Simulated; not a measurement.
# Quasiparticle gap of GaS (layers cut from the bulk crystal), part 2 of 2

Aim: the quasiparticle gap of GaS (layers cut from the bulk crystal), starting from PBEsol.

PBEsol, then G0W0 on it, plane waves, PAW. Known limits of the many-body steps: finite bands, screening cutoff and k mesh; no spin-orbit coupling in G0W0; d shells not analysed; screening cutoff under 40 eV in some runs.

So far. Step 3 (The PBEsol band structure): Over mesh and path the gap is 2.030 eV, from k = (0.100, 0.000, 0.000) to k = (0.500, 0.000, 0.000). The least direct gap found is 2.222 eV, at k = Γ. On the 6×6×1 mesh alone the same run gives 2.057 eV, so that mesh misses an edge of PBEsol: 2.057 − 2.030 = +0.027 eV.

## 4. G0W0 on the 6×6×1 mesh

G0W0 replaces the xc potential by a self-energy built once from the orbitals of the start. Levels are corrected in the window of bands that the input names, at points of the mesh.

This step: G0W0 on PBEsol, plane waves, PAW; PAW set soft_1.

input.yaml reads:

```yaml
crystal:
  lattice:
    - [3.5464086612, 0.0, 0.0]
    - [-1.7732043306, 3.0712799928, 0.0]
    - [0.0, 0.0, 47.4]
  atoms:
    - { symbol: S, position: [0.7619484638, 0.2380515363, 0.3722619839] }
    - { symbol: Ga, position: [0.0952817971, 0.9047182029, 0.3952999891] }
    - { symbol: Ga, position: [0.0952817971, 0.9047182029, 0.4463243284] }
    - { symbol: S, position: [0.4286151304, 0.5713848696, 0.4692752707] }
    - { symbol: S, position: [0.0952817971, 0.9047182029, 0.5307247293] }
    - { symbol: Ga, position: [0.4286151304, 0.5713848696, 0.5536756716] }
    - { symbol: Ga, position: [0.4286151304, 0.5713848696, 0.6047000109] }
    - { symbol: S, position: [0.7619484638, 0.2380515363, 0.6277380161] }
  periodic: [true, true, false]
kpoints:
  mp_grid: { grid: [6, 6, 1] }
hamiltonian:
  xc: pbesol
  pseudopotentials: { kind: paw, paw: { folder: soft_1 }, xc_functional: pbe }
scf:
  occupations: { method: fixed }
  convergence: { dr2_threshold: 1.0e-10 }
gw:
  n_empty_bands: 414
  ecut_chi: 50.0
  qp_bands: [v2, c2]
  qp_kpoints: band_edges
  screening: { model: contour_deformation }
```

Launch:

```bash
$ dft run input.yaml --threads 4 --pin off --max-ram 17510MiB --backend cpu --events-out ev --progress --plain --runs-dir out
```

Numbers of over 12 decimals in the logs are rounded to 6 here.

Log:

```text
[...]
Crystal: 8 atoms, lattice volume = 516.281 Å³
Basis set: ecut = 420 eV, 9957 PW (Γ)
Bands: 46, of which v1, the nominal top of the filled ones, is band 38 counted from 1 (37 counted from 0)
Symmetry: 12 space group operations
[...]
k-points: 7 of 36
[...]
SCF iter   1: F=—  HF=-18518.349595 eV  |F-HF|=—  |Δ(HF+E_count)|=         —  Δρ=2.41e-2  dr2=3.10e0  ethr=3.10e-3  ⟨swp⟩=7.0  Hψ=1500  notcnv=0  defer=37
[...]
SCF iter  14: F=-18517.550232 eV  HF=-18517.550232 eV  |F-HF|=4.22e-10  |Δ(HF+E_count)|=  6.55e-11  Δρ=7.52e-8  dr2=5.99e-11  ethr=1.00e-12  ⟨swp⟩=3.7  Hψ=893  notcnv=0
SCF 1 converged in 14 iterations: F = -18517.550232 eV  dr2 = 5.99e-11
[...]
G₀W₀ screening: q 1/7
[... further progress lines ...]
SCF converged after 14 iterations
Free energy (F): -18517.550232 eV
[...]
Internal energy: -18517.550232 eV  (E = F + TS)
E sigma→0 (E₀):  -18517.550232 eV
Fermi energy:    -5.885764 eV
[...]
--- Band table (eV; the first three rows and the last of 7) ---
  k-point 0: bands = [... 34 lower, -6.9235, -6.9235, -6.7448, -5.8858, -3.6634, -3.2698, -2.5571, -2.3940, ... 4 higher]
  k-point 1: bands = [... 34 lower, -7.3491, -7.2755, -6.4742, -5.9231, -2.7615, -2.6300, -1.9788, -1.9252, ... 4 higher]
  k-point 2: bands = [... 34 lower, -7.9717, -7.8748, -6.7158, -6.6093, -3.6405, -3.2899, -2.9290, -2.7306, ... 4 higher]
  k-point 6: bands = [... 34 lower, -8.2034, -8.1872, -7.5760, -7.5760, -3.2175, -2.9128, -2.9128, -2.5778, ... 4 higher]
  ° read free of the cell's end (the report's vacuum.weakly_bound_levels)
--- G₀W₀: contour deformation, 6 samples at zero and on the imaginary axis and 2 off it, 36 q-points, 414 empty bands' worth ---
  eigenvalues of the whole cell's RPA ε∞ on this k-mesh (on a slab, of 1 + 4πα/V) = 1.2605, 2.9837, 2.9837; static W/v taken at q = 0 is 0.469953
  gw.qp_kpoints: band_edges: 5 of 7 stored k-points solved, in 1 pass; an edge of the gap read off the rows below is read off those points alone
    valence top: of the k-points left out ik 5 came nearest to being solved in a further pass, in band 38 (counted from 1, as in the quasiparticle table): it holds the edge there only if its correction is more favourable than any solved in that band by at least 1.060 eV; those differ by 0.088 eV
    conduction bottom: of the k-points left out ik 5 came nearest to being solved in a further pass, in band 39 (counted from 1, as in the quasiparticle table): it holds the edge there only if its correction is more favourable than any solved in that band by at least 0.563 eV; those differ by 0.438 eV
    ik  band        ε_KS         Σx   Σc(E_QP)       V_xc       Z   E_QP_lin       E_QP  E_QP is
     0    37     -6.7448   -16.4638     1.8670   -14.0517  0.7621    -7.2951    -7.2899  root
     0    38     -5.8858   -16.9022     1.6177   -14.8955  0.7701    -6.2766    -6.2747  root
     0    39     -3.6634   -10.2440    -3.4546   -14.6883  0.7909    -2.6610    -2.6737  root
     0    40     -3.2698   -10.3365    -3.5122   -14.8875  0.7857    -2.2156    -2.2310  root
     1    37     -6.4742   -16.6567     1.8311   -14.3199  0.7656    -6.9838    -6.9799  root
     1    38     -5.9231   -17.2535     1.7335   -15.1135  0.7690    -6.3318    -6.3296  root
     1    39     -2.7615    -9.5856    -3.6551   -14.2625  0.7844    -1.7233    -1.7396  root
     1    40     -2.6300    -9.7152    -3.6917   -14.4639  0.7817    -1.5548    -1.5732  root
     2    37     -6.7158   -16.7462     1.8249   -14.4594  0.7650    -7.1811    -7.1778  root
     2    38     -6.6093   -17.0252     1.8640   -14.7048  0.7648    -7.0689    -7.0657  root
     2    39     -3.6405    -7.9643    -3.3904   -12.0663  0.7940    -2.9224    -2.9289  root
     2    40     -3.2899    -8.7541    -3.4386   -13.0390  0.7879    -2.4333    -2.4436  root
     3    37     -7.3955   -16.7467     2.1470   -14.0876  0.7543    -7.9127    -7.9075  root
     3    38     -7.0883   -16.8784     1.9863   -14.4154  0.7611    -7.5687    -7.5650  root
     3    39     -3.8287    -8.2249    -3.2426   -12.0514  0.7922    -3.2405    -3.2447  root
     3    40     -3.6839    -9.3300    -3.3902   -13.6992  0.7912    -2.6924    -2.7050  root
     4    37     -6.4430   -16.9566     1.8195   -14.6726  0.7665    -6.9107    -6.9075  root
     4    38     -6.3131   -17.2620     1.8436   -14.9860  0.7663    -6.7481    -6.7455  root
     4    39     -2.5588    -8.2408    -3.5748   -12.5933  0.7843    -1.7712    -1.7811  root
     4    40     -2.3586    -8.5548    -3.6136   -12.9909  0.7804    -1.5243    -1.5362  root
```

Run time: 4.2 min. Hardware: 4 threads of Arm Neoverse V2, shared host; peak memory 3.5 GiB; 16 min of CPU time.

Numbers from this step:

```
bands summed                                    : 452
plane waves in the screening matrix             : 391
q-points in the mesh                            : 36
G0W0 gap over the corrected points              : 3.030 eV
k of the valence top                            : 0, 0, 0
k of the conduction bottom                      : 0, -0.5, 0
starting gap on the mesh                        : 2.057 eV
Z at the valence top                            : 0.7701
Z at the conduction bottom                      : 0.7922
least direct G0W0 gap over the corrected points : 3.601 eV
```

Over 5 of 7 irreducible mesh points the G0W0 gap is 3.030 eV, from k = Γ to k = (0.000, -0.500, 0.000). The PBEsol gap of this run on the mesh is 2.057 eV. The two states that bound the G0W0 gap lie that far apart at the start, so the correction of the gap is 3.030 − 2.057 = +0.973 eV.

Labels follow the order of the start: v1 is the top filled band, c1 the lowest empty one; levels that stay degenerate share a row, the window can cut a multiplet, doubted levels are not marked in this list, bands outside the window were not corrected, and the list may be a part of the corrected levels. The levels before and after the correction (eV, zero at the valence-band top of each column):

```tsv
	conduction bottom	valence top
Kohn-Sham	2.06	0.00
G0W0	3.03	0.00
```

```tsv
	level	occupation	energy (eV)
Kohn-Sham	Γ v2	2	-0.859
Kohn-Sham	Γ v1	2	0.000
Kohn-Sham	Γ c1	0	2.222
Kohn-Sham	Γ c2	0	2.616
Kohn-Sham	(0 -0.5 0) v2	2	-1.510
Kohn-Sham	(0 -0.5 0) v1	2	-1.202
Kohn-Sham	(0 -0.5 0) c1	0	2.057
Kohn-Sham	(0 -0.5 0) c2	0	2.202
G0W0	Γ v2	2	-1.015
G0W0	Γ v1	2	0.000
G0W0	Γ c1	0	3.601
G0W0	Γ c2	0	4.044
G0W0	(0 -0.5 0) v2	2	-1.633
G0W0	(0 -0.5 0) v1	2	-1.290
G0W0	(0 -0.5 0) c1	0	3.030
G0W0	(0 -0.5 0) c2	0	3.570
```

The parts of the quasiparticle energy for the two states that bound the G0W0 gap, in eV on the run's own scale (QP = start + Σx + Σc − Vxc, with Σc at the quasiparticle energy):

```tsv
edge	k	band	start	Σx	Σc	Vxc	Z	QP
valence top	Γ	38	−5.886	−16.902	1.618	−14.896	0.770	−6.275
conduction bottom	(0.000, -0.500, 0.000)	39	−3.829	−8.225	−3.243	−12.051	0.792	−3.245
```

## 5. Spin-orbit coupling in PBEsol

This run has two-component orbitals with spin-orbit coupling.

This step: DFT, PBEsol with spin-orbit coupling, plane waves, PAW; PAW set soft_1.

input.yaml: that of step 4 with these lines changed.

```diff
@@ -17,13 +17,25 @@
   mp_grid: { grid: [6, 6, 1] }
+  band_path:
+    path:
+      - [0.0, 0.0, 0.0]
+      - [0.5, 0.0, 0.0]
+      - [0.3333333333, 0.3333333333, 0.0]
+      - [0.1, 0.0, 0.0]
+    npoints: 1
 hamiltonian:
   xc: pbesol
-  pseudopotentials: { kind: paw, paw: { folder: soft_1 }, xc_functional: pbe }
+  pseudopotentials: { kind: paw_fr, paw: { folder: soft_1 }, xc_functional: pbe }
 scf:
   occupations: { method: fixed }
-  convergence: { dr2_threshold: 1.0e-10 }
-gw:
-  n_empty_bands: 414
-  ecut_chi: 50.0
-  qp_bands: [v2, c2]
-  qp_kpoints: band_edges
-  screening: { model: contour_deformation }
+  n_extra_bands: 12
+magnetization:
+  noncollinear: true
+  spin_orbit: true
+output:
+  eigenvalues: true
+  forces: true
+  stress: true
+  write_density: true
+  write_potential: true
+  elf: true
+  volumetric_format: npy
```

Log:

```text
[...]
non-collinear run that drives no moment, with spin-orbit: no starting moment large enough to seed its density (crystal.atoms[].spin), no starting occupations that ask for one, no magnetisation constraint and no magnetic field, so the semilocal B_xc is pinned to zero
Crystal: 8 atoms, lattice volume = 516.281 Å³
Basis set: ecut = 420 eV, 9957 PW (Γ), exchange–correlation on 48×48×640 points (8 copies of the dense FFT grid, shifted against one another)
Bands: 88, of which v1, the nominal top of the filled ones, is band 76 counted from 1 (75 counted from 0)
Symmetry: 12 space group operations + 12 with time reversal
[...]
k-points: 7 of 36
Projection manifold: j_resolved (fully-relativistic pseudo-atomic orbitals)
[...]
SCF iter   1: F=—  HF=-18518.666220 eV  |F-HF|=—  |Δ(HF+E_count)|=         —  Δρ=2.41e-2  dr2=3.08e0  dr2_m=0.00e0 (ungated)  ethr=3.10e-3  |M|=0.00e0 ∫|m|=0.00e0 μB  |m|>n=0.0e0 m-floor=0.0e0 τ_xc=0.0e0  β_m=0.30  ⟨swp⟩=7.3  Hψ=1685  notcnv=0  defer=50
[...]
spin=Noncollinear: Resta preconditioning applied to the charge; magnetization (m_x, m_y, m_z) channels mix plain (no charge-response kernel on spin).
SCF iter   2: F=—  HF=-18518.046840 eV  |F-HF|=—  |Δ(HF+E_count)|=   6.19e-1  Δρ=1.62e-2  dr2=1.03e0  dr2_m=0.00e0 (ungated)  ethr=3.10e-3  |M|=0.00e0 ∫|m|=0.00e0 μB  |m|>n=0.0e0 m-floor=0.0e0 τ_xc=0.0e0  β_m=0.48  ⟨swp⟩=2.9  Hψ=496  notcnv=0  defer=46
[...]
site 3: m = (+0.0000, +0.0000, +0.0000) μB, |m| = 0.0000 μB  (R = 0.96 Å)
  site 4: m = (+0.0000, +0.0000, +0.0000) μB, |m| = 0.0000 μB  (R = 0.96 Å)
  site 5: m = (+0.0000, +0.0000, +0.0000) μB, |m| = 0.0000 μB  (R = 0.96 Å)
  site 6: m = (+0.0000, +0.0000, +0.0000) μB, |m| = 0.0000 μB  (R = 0.96 Å)
  site 7: m = (+0.0000, +0.0000, +0.0000) μB, |m| = 0.0000 μB  (R = 0.96 Å)
Free energy (F): -18517.874914 eV
[...]
Internal energy: -18517.874914 eV  (E = F + TS)
E sigma→0 (E₀):  -18517.874914 eV
Fermi energy:    -5.883478 eV
[...]
--- Forces (eV/Å), atoms counted from 1 ---
  atom   1  S     -0.00000000    -0.00000000    -0.05795218
  atom   2  Ga    -0.00000000    -0.00000000    -0.04317720
  atom   3  Ga     0.00000000     0.00000000    -0.02525857
  atom   4  S      0.00000000     0.00000000    -0.00562125
  atom   5  S     -0.00000000    -0.00000000     0.00562125
  atom   6  Ga     0.00000000    -0.00000000     0.02525857
  atom   7  Ga     0.00000000     0.00000000     0.04317720
  atom   8  S      0.00000000     0.00000000     0.05795218
  max |Σ_I F_I| component: 1.39e-17 eV/Å
--- 2D stress c σ (N/m, compression-positive) ---
        2.569824      -0.000000       0.000000
        0.000000       2.569824       0.000000
        0.000000       0.000000       0.000000
  P = ½ c Tr σ = 2.5698 N/m
--- Band table (eV; the first three rows and the last of 7) ---
  k-point 0: bands = [... 72 lower, -6.7374, -6.7374, -5.8835, -5.8835, -3.6629, -3.6629, -3.2696, -3.2696, ... 8 higher]
  k-point 1: bands = [... 72 lower, -6.4730, -6.4730, -5.9223, -5.9223, -2.7618, -2.7618, -2.6303, -2.6303, ... 8 higher]
  k-point 2: bands = [... 72 lower, -6.7152, -6.7152, -6.6086, -6.6086, -3.6405, -3.6405, -3.2899, -3.2899, ... 8 higher]
  k-point 6: bands = [... 72 lower, -7.5778, -7.5778, -7.5746, -7.5746, -3.2176, -3.2176, -2.9251, -2.9251, ... 8 higher]
[key lines of the parts left out:]
SCF converged after 10 iterations
Magnetization: |M| = 0.0000 μB,  M = (+0.0000, +0.0000, +0.0000) μB
```

Run time: 48 s. Hardware: 4 threads; peak memory 2.8 GiB; 3.2 min of CPU time.

This step gave:

| Quantity | Value |
| --- | --- |
| gap | 2.029 eV |
| valence top at | k = (0.100, 0.000, 0.000) |
| conduction bottom at | M |
| least direct gap | 2.221 eV |
| cell height | 47.40 Å |
| thickness between outer atoms | 12.11 Å |
| ionisation potential (top face) | 5.858 eV |
| electron affinity (top face) | 3.828 eV |

Over mesh and listed points the gap is 2.029 eV, from k = (0.100, 0.000, 0.000) to k = (0.500, 0.000, 0.000). The least direct gap found is 2.221 eV, at k = Γ. On the 6×6×1 mesh alone the same run gives 2.055 eV, so that mesh misses an edge of PBEsol+SOC: 2.055 − 2.029 = +0.026 eV. PBEsol+SOC against PBEsol: 2.029 − 2.030 = −0.001 eV, with the same mesh, set of files (read in its fully relativistic form for the spin-orbit run) and cutoff, and both edges at the same k points. The spin-orbit run sees mesh and listed points alone, so its gap is an upper bound: the coupling can move an edge off these points, and the change over the zone, its sign included where it is small, is not known.

## 6. The runs together

Each gap is the least one over the points named; times are wall times on shared hosts, not benchmarks. A G0W0 time includes the run's own self-consistent start. Runs with listed points see these and the mesh alone, so an edge that moves elsewhere is missed. Rows marked * are further runs, not shown as steps, whose inputs differ from the G0W0 step on the same start in the columns given; solver thresholds can differ too. Symmetry makes (0.500, 0.000, 0.000) and (0.000, -0.500, 0.000) one point.

```tsv
level	mesh	files, cutoff	bands summed, screening	points	gap (eV)	valence top	conduction bottom	least direct gap (eV)	time
PBEsol	6×6×1	soft_1 PAW, 420 eV	-	mesh and path	2.030	(0.100, 0.000, 0.000)	(0.500, 0.000, 0.000)	2.222	9.7 s
PBEsol+SOC	6×6×1	soft_1 PAW, 420 eV	-	mesh and listed points	2.029	(0.100, 0.000, 0.000)	(0.500, 0.000, 0.000)	2.221	48 s
G0W0@PBEsol*	6×6×1	soft_1 PAW, 420 eV	211, 28 eV	5 of 7 irreducible mesh points	2.946	Γ	(0.000, -0.500, 0.000)	3.578	88 s
G0W0@PBEsol	6×6×1	soft_1 PAW, 420 eV	452, 50 eV	5 of 7 irreducible mesh points	3.030	Γ	(0.000, -0.500, 0.000)	3.601	4.2 min
```

## 7. Summary of results

```json
{
  "PBEsol gap over mesh and path": "2.030 eV, from k = (0.100, 0.000, 0.000) to k = (0.500, 0.000, 0.000)",
  "G0W0@PBEsol gap over 5 of 7 irreducible mesh points": "3.030 eV, from k = Γ to k = (0.000, -0.500, 0.000)",
  "PBEsol+SOC gap over mesh and listed points": "2.029 eV",
  "GW settings": "6×6×1 mesh, 414 empty bands, screening to 50 eV, PAW set soft_1 files",
  "known limits": "finite bands, screening cutoff and k mesh; no spin-orbit coupling in G0W0; d shells not analysed; screening cutoff under 40 eV in some runs"
}
```

Over 5 of 7 irreducible mesh points the G0W0 gap is 3.030 eV, from k = Γ to k = (0.000, -0.500, 0.000). The PBEsol gap of this run on the mesh is 2.057 eV. The two states that bound the G0W0 gap lie that far apart at the start, so the correction of the gap is 3.030 − 2.057 = +0.973 eV. The valence state moves by −6.275 − (−5.886) = −0.389 eV and the conduction state by −3.245 − (−3.829) = +0.584 eV, on the run's own scale; with 211 bands the edge states move by −0.132 and +0.757 eV, so the split between the edges depends on the bands and cutoff. Over mesh and path, PBEsol puts the valence top at k = (0.100, 0.000, 0.000), where no G0W0 correction was computed. The G0W0 gap over the whole zone is therefore not known from this run; at its settings it can only be equal to or under the 3.030 eV found, and no correction is carried over from another point. For the start itself the gap is 2.030 eV over mesh and path and 2.057 eV on the mesh of the G0W0 run. From 211 bands and 28 eV to 452 bands and 50 eV the gap moves by 3.030 − 2.946 = +0.084 eV; bands and screening cutoff rise together, so their parts are not told apart. Two runs can't test a law of convergence, so the limit is not known. PBEsol+SOC against PBEsol: 2.029 − 2.030 = −0.001 eV, with the same mesh, set of files (read in its fully relativistic form for the spin-orbit run) and cutoff, and both edges at the same k points. The spin-orbit run sees mesh and listed points alone, so its gap is an upper bound: the coupling can move an edge off these points, and the change over the zone, its sign included where it is small, is not known. What spin-orbit coupling does to the G0W0 levels was not computed, so no sum with the G0W0 gap is formed. The G0W0 runs are scalar-relativistic. One-shot GW is known to converge slowly in bands for compounds with shallow d shells. The cell holds Ga; the filling of the d shell and its place against the gap were not analysed here. No pair of G0W0 runs that differ in the mesh alone is shown (6×6×1 is a supercell whose nearest images lie 21 Å apart), so the error from the mesh is not known here. G0W0 is shown with one set of atomic data (soft_1 PAW), so the error from the files is not known here. A screening cutoff under 40 eV is crude: G0W0@PBEsol with 211 bands at 28 eV.

[Paths, hosts, dates, memory and timing lines, banners, echoed tables and standing remarks are left out of the program output.]

[Logs are printed without paths, hosts, clocks, repeated set-up lines and the standing remarks that a program may print on its own settings, such as how far it seeks lower states.]

[Runs of the session that timed out or met a known fault of the program may be left out.]

[Cells called generated may have been cut or substituted from an entry of the Crystallography Open Database or the Materials Project.]

[Hosts, paths, dates, database ids (printed as entryN), source tags and the programs' standing remarks are cut or masked in the printed files.]
